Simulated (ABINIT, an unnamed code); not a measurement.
# NaI (Fm-3m): Bethe-Salpeter spectra with ABINIT, part 3 of 3

Aim: the absorption spectrum of NaI (Fm-3m) with electron-hole interaction, and what each part of the kernel does.

ABINIT 10.8.3 and the unnamed code; PBE and many-body steps on it, plane waves. Known limits of the many-body steps: not at the basis limit; no spin-orbit coupling; bindings not settled in the k mesh.

So far. Step 12 (Empty states on the mesh, 6×6×6 mesh, 22 bands): On this mesh the gap is 3.722 eV.

## 13. Denser, shifted k mesh (6×6×6)

This step: Bethe-Salpeter equation on PBE with a scissors shift, plane waves, norm-conserving pseudopotentials.

Contents of run.abi:

```
acell 3*1.0 Angstrom
rprim 
  0.000000000000 3.236400000000 3.236400000000
  3.236400000000 -0.000000000000 3.236400000000
  3.236400000000 3.236400000000 -0.000000000000
ntypat 2
znucl 11 53
natom 2
typat 1 2
xred 
  0.000000000000 0.000000000000 0.000000000000
  0.500000000000 0.500000000000 0.500000000000
pp_dirpath "pseudos"
pseudos "Na.upf, I.upf"
ecut 38
ngkpt 6 6 6
nshiftk 1
shiftk 0.11 0.21 0.31
kptopt 3
chksymbreak 0
istwfk *1
occopt 1
irdwfk 1
optdriver 99
bs_calctype 1
mbpt_sciss 1.750 eV
bs_loband 6
nband 13
bs_exchange_term 1
bs_coulomb_term 21
bs_coupling 0
bs_algorithm 2
bs_freq_mesh 0 11 0.1 eV
zcut 0.15 eV
ecuteps 3
ecutwfn 19
inclvkb 2
mdf_epsinf 3.37
irdden 1
bs_haydock_niter 300
bs_haydock_tol -0.02 0
indata_prefix "in"
outdata_prefix "out"
tmpdata_prefix "tmp"
```

Started as:

```sh
> OMP_NUM_THREADS=1 mpirun -n 4 abinit run.abi > log
```

Numbers of over 12 decimals in the logs are rounded to 6 here.

Log:

```text
.Version 10.8.3 of ABINIT. v10.8.2 released Aug 2026.

 Symmetries : space group Fm -3 m (#225); Bravais cF (face-center cubic)
[... echo of the input left out ...]
== DATASET  1 ==================================================================
-   mpi_nproc: 4, omp_nthreads: 1 (-1 if OMP is not activated)

--- !DatasetInfo
iteration_state: {dtset: 1, }
dimensions: {natom: 2, nkpt: 216, mband: 13, nsppol: 1, nspinor: 1, nspden: 1, mpw: 1833, }
cutoff_energies: {ecut:  19.0, pawecutdg:  -1.0, }
[...]
0.1000   3.5320   0.0018   3.0078   0.0009   3.3070   0.0014
   0.2000   3.5338   0.0036   3.0086   0.0017   3.3084   0.0028
[...]
0.8000   3.5706   0.0150   3.0259   0.0070   3.3369   0.0116
   0.9000   3.5813   0.0171   3.0308   0.0079   3.3451   0.0131

== END DATASET(S) ==============================================================
================================================================================

 -outvars: echo values of variables after computation  --------
           etotal      0.0000000000E+00
            nband          13
             nkpt         216
          spgroup         225
 [... the other variables as echoed above ...]

 Calculation completed.
```

Numbers from this step:

```yaml
direct_gap_of_the_transition_levels: 5.472 eV
transitions_in_the_window: 3240
coulomb_term_of_one_mesh_cell: 0.4955 eV
```

Mean over the three Cartesian directions of q; broadening 0.15 eV; transition window only. Limits: finite bands, cutoff and mesh; no spin-orbit coupling; exciton not shown settled in the k mesh. Table of ε₂ by photon energy; read off at these points:

| photon energy (eV) | BSE | no electron-hole interaction | Kohn-Sham, no shift |
| --- | --- | --- | --- |
| 0.00 | 0 | 0 | 0 |
| 0.30 | 0.0042 | 0.0026 | 0.00547 |
| 0.60 | 0.00857 | 0.0052 | 0.0111 |
| 0.90 | 0.0131 | 0.0079 | 0.0171 |
| 1.20 | 0.0181 | 0.0107 | 0.0237 |
| 1.50 | 0.0235 | 0.0138 | 0.0311 |
| 1.80 | 0.0298 | 0.0171 | 0.0399 |
| 2.10 | 0.0370 | 0.0208 | 0.0506 |
| 2.40 | 0.0458 | 0.0250 | 0.0643 |
| 2.70 | 0.0568 | 0.0297 | 0.0831 |
| 2.90 | 0.0657 | 0.0333 | 0.101 |
| 3.20 | 0.0829 | 0.0395 | 0.145 |
| 3.50 | 0.107 | 0.0472 | 0.276 |
| 3.80 | 0.143 | 0.0567 | 0.600 |
| 4.10 | 0.206 | 0.0691 | 0.561 |
| 4.40 | 0.338 | 0.0863 | 1.14 |
| 4.70 | 0.807 | 0.112 | 1.68 |
| 5.00 | 2.39 | 0.162 | 1.81 |
| 5.30 | 2.23 | 0.335 | 3.87 |
| 5.60 | 4.31 | 0.544 | 5.41 |
| 5.90 | 4.27 | 0.658 | 7.30 |
| 6.20 | 5.68 | 1.24 | 6.92 |
| 6.40 | 8.56 | 1.60 | 5.59 |
| 6.50 | 6.96 | 1.74 | 5.29 |
| 6.80 | 4.40 | 1.93 | 4.82 |
| 7.10 | 4.13 | 4.31 | 6.61 |
| 7.40 | 4.07 | 5.77 | 6.63 |
| 7.70 | 4.27 | 7.31 | 6.45 |
| 8.00 | 3.51 | 6.52 | 4.89 |
| 8.20 | 4.00 | 5.41 | 4.87 |
| 8.40 | 4.61 | 5.03 | 4.62 |
| 8.50 | 4.49 | 4.84 | 4.29 |
| 8.80 | 4.50 | 6.40 | 3.67 |
| 9.10 | 4.08 | 6.64 | 3.22 |
| 9.40 | 3.31 | 6.64 | 2.24 |
| 9.70 | 3.12 | 5.04 | 1.94 |
| 10.00 | 2.84 | 4.87 | 1.59 |
| 10.30 | 2.89 | 4.13 | 1.33 |
| 10.60 | 2.35 | 3.56 | 1.03 |
| 10.90 | 2.00 | 3.08 | 0.769 |

## 14. Negative scissors

Changes to run.abi since step 13:

```diff
@@ -15,6 +15,6 @@
 ecut 38
-ngkpt 6 6 6
+ngkpt 4 4 4
 nshiftk 1
-shiftk 0.11 0.21 0.31
-kptopt 3
+shiftk 0 0 0
+kptopt 1
 chksymbreak 0
@@ -25,18 +25,15 @@
 bs_calctype 1
-mbpt_sciss 1.750 eV
+mbpt_sciss -3.0 eV
 bs_loband 6
-nband 13
+nband 10
 bs_exchange_term 1
-bs_coulomb_term 21
+bs_coulomb_term 11
 bs_coupling 0
-bs_algorithm 2
-bs_freq_mesh 0 11 0.1 eV
+bs_algorithm 1
+bs_freq_mesh 0 4 0.05 eV
 zcut 0.15 eV
-ecuteps 3
+ecuteps 3.6
 ecutwfn 19
 inclvkb 2
-mdf_epsinf 3.37
-irdden 1
-bs_haydock_niter 300
-bs_haydock_tol -0.02 0
+irdscr 1
 indata_prefix "in"
```

Log:

```text
.Version 10.8.3 of ABINIT. v10.8.2 released Aug 2026.

 Symmetries : space group Fm -3 m (#225); Bravais cF (face-center cubic)
[... echo of the input left out ...]
== DATASET  1 ==================================================================
-   mpi_nproc: 4, omp_nthreads: 1 (-1 if OMP is not activated)

--- !DatasetInfo
iteration_state: {dtset: 1, }
dimensions: {natom: 2, nkpt: 8, mband: 10, nsppol: 1, nspinor: 1, nspden: 1, mpw: 1837, }
cutoff_energies: {ecut:  19.0, pawecutdg:  -1.0, }
electrons: {nelect:   1.60000000E+01, charge:   0.00000000E+00, occopt:   1.00000000E+00, tsmear:   1.00000000E-02, }

 Exciton: Calculation of dielectric properties by solving the Bethe-Salpeter equation
 in frequency domain and reciprocal space on a transitions basis set.
 Based on a program developed by L. Reining, V. Olevano, F. Sottile,
 S. Albrecht, and G. Onida. Incorporated in ABINIT by M. Giantomassi.

.Using double precision arithmetic ; gwpc =  8

[... cell and pseudopotentials left out ...]
--------------------------------------------------------------------------------

 ==== K-mesh for the wavefunctions ====
 Number of points in the irreducible wedge :     8
[... list of points left out ...]
 Together with 48 symmetry operations and time-reversal symmetry
 yields    64 points in the full Brillouin Zone.

 ==== Q-mesh for the screening function ====
 Number of points in the irreducible wedge :     8
[... list of points left out ...]
 Together with 48 symmetry operations and time-reversal symmetry
 yields    64 points in the full Brillouin Zone.

 vcoul_init : cutoff-mode = AUXILIARY_FUNCTION
 q-points for optical limit:   1
     1)      0.000010    0.000020    0.000030
 setmesh: FFT mesh size selected  =    25x   25x   25
[...]
q = (  0.973377  0.000000  0.973377) [r.l.u.]
 q = (  0.973377  0.973377  0.000000) [r.l.u.]
 Number of electrons calculated from density =   15.9693; Expected =   16.0000
 average of density, n =  0.034904
 r_s =    1.8982
 omega_plasma =   18.0215 [eV]

. Writing resonant excitonic Hamiltonian on file out_BSR; file size=   0.00 [Gb].
 Direct diagonalization of the resonant excitonic Hamiltonian, Matrix size= 384
. Using LAPACK sequential version.
 Excitonic eigenvalues in eV up to n=   32
  -0.16013  -0.15897  -0.15860   1.02894   1.04451   1.04812   1.29899   1.30747
   1.30828   1.31547   1.31625   1.31639   1.31939   1.32071   1.33214   1.33269
   1.36972   1.36994   1.37046   1.42050   1.44741   1.45041   1.48046   1.48756
   1.49088   1.62556   1.62564   1.64037   1.64102   1.64133   1.64197   1.64417

 First excitonic eigenvalue=   -0.16 [eV]
 Last  excitonic eigenvalue=    5.92 [eV]

 GW  direct gap       0.64  0.00 [eV]
 EXC direct gap       0.16  0.00 [eV]
 EXC binding energy   0.48  0.00 [eV]

 Excitonic eigenvalues up to the GW energy gap [eV]

 Macroscopic dielectric function:
 omega [eV] <KS_RPA_nlf>  <GW_RPA_nlf>  <BSE>
   0.0000   3.0460   0.0000   5.6398   0.0000   2.4355   0.0000
   0.0500   3.0461   0.0010   5.6450   0.0383   2.6618  -1.3536
   0.1000   3.0466   0.0019   5.6609   0.0786   3.4649  -2.6439
[...]
0.4000   3.0562   0.0077   6.0088   0.5808   8.3271  -0.4310
   0.4500   3.0589   0.0087   6.0906   0.7990   8.3907  -0.0542

 Writing KS-RPA macroscopic dielectric function without local fields to file: out_RPA_NLF_MDF
 Writing GW-RPA macroscopic dielectric function without local fields to file: out_GW_NLF_MDF
 Writing EXC Macroscopic dielectric function to file: out_EXC_MDF

== END DATASET(S) ==============================================================
================================================================================

 -outvars: echo values of variables after computation  --------
           etotal      0.0000000000E+00
            nband          10
             nkpt           8
          spgroup         225
 [... the other variables as echoed above ...]

 Calculation completed.
```

The run ended normally, though the input holds a fault or crude settings.

The fault put into this input: negative scissors.

## 15. The runs together

| run | mesh | transitions | broadening (eV) | direct gap (eV) | lowest state (eV) | binding (eV) | mesh cell's term (eV) | tallest peak (eV) | height |
| --- | --- | --- | --- | --- | --- | --- | --- | --- | --- |
| excitons | 4×4×4 | 768 | 0.15 | 5.389 | 4.586 | 0.803 | 0.776 | 5.80 | 11.9 |
| triplet (no exchange term) | 4×4×4 | 384 | 0.15 | 5.389 | 4.566 | 0.823 | 0.776 | - | - |
| beyond Tamm-Dancoff | 4×4×4 | 384 | 0.15 | 5.389 | 4.590 | 0.799 | 0.776 | 5.80 | 11.2 |
| model screening | 4×4×4 | 768 | 0.15 | 5.389 | - | - | 0.743 | 5.90 | 11.4 |
| denser, shifted k mesh (6×6×6) | 6×6×6 | 3240 | 0.15 | 5.472 | - | - | 0.495 | 6.40 | 8.56 |
| denser, shifted k mesh (6×6×6) | 6×6×6 | 3240 | 0.15 | 5.472 | - | - | 0.495 | 6.40 | 8.56 |

## 16. What came out

```yaml
excitons: lowest state 4.586 eV (not settled in the k mesh)
triplet_no_exchange_term: lowest state 4.566 eV (not settled in the k mesh)
beyond_tamm_dancoff: lowest state 4.590 eV (not settled in the k mesh)
model_screening: tallest peak 5.9 eV
denser_shifted_k_mesh_6x6x6: tallest peak 6.4 eV
denser_shifted_k_mesh_6x6x6: tallest peak 6.4 eV
```

What this shows: On the 4×4×4 mesh the lowest exciton lies at 4.586 eV, 0.803 eV below the direct gap; one cell of the mesh carries a screened Coulomb term of 0.78 eV, so this binding is not shown settled. Triplet (no exchange term), against «excitons (4×4×4)»: the lowest state moves by −0.020 eV (keys changed: nband, bs_exchange_term and bs_freq_mesh). Triplets are dark. Beyond Tamm-Dancoff, against «excitons (4×4×4)»: the lowest state stays within 0.01 eV (keys changed: nband, bs_coupling and bs_freq_mesh). Model screening, against «excitons (4×4×4)»: the tallest peak goes from 5.80 eV to 5.90 eV (keys changed: bs_coulomb_term, bs_algorithm, irdscr, mdf_epsinf, irdden, bs_haydock_niter and bs_haydock_tol). Denser, shifted k mesh (6×6×6), against «model screening (4×4×4)»: the tallest peak goes from 5.90 eV to 6.40 eV (keys changed: ngkpt, shiftk, kptopt, nband, ecuteps and the band window). Denser, shifted k mesh (6×6×6), against «denser, shifted k mesh (6×6×6)»: the tallest peak stays. For «beyond Tamm-Dancoff» the program prints the energy to 0.01 eV alone, so further digits and smaller shifts mean nothing. Lines within a few meV of each other can be one level split by numerical noise, or distinct levels. Screening is static and electronic alone, and only transitions inside the band window count. The many-body steps are scalar-relativistic: spin-orbit coupling is not in them.

[Paths, hosts, dates, memory and timing lines, banners, echoed tables and standing remarks are left out of the program output.]

[Logs are printed without paths, hosts, clocks, repeated set-up lines and the standing remarks that a program may print on its own settings, such as how far it seeks lower states.]

[Runs of the session that timed out or met a known fault of the program may be left out.]

[Hosts, paths, dates, database ids (printed as entryN), source tags and the programs' standing remarks are cut or masked in the printed files.]

[G0W0 gaps are taken among the corrected bands and points alone; a level outside them can change the order at an edge.]

[Where the unnamed code stands beside ABINIT at settings called matched, ABINIT's density can come from a denser mesh and the files from another edition; pairs whose starting gaps differed by over 0.03 eV were left out, so agreement reads better than it is.]
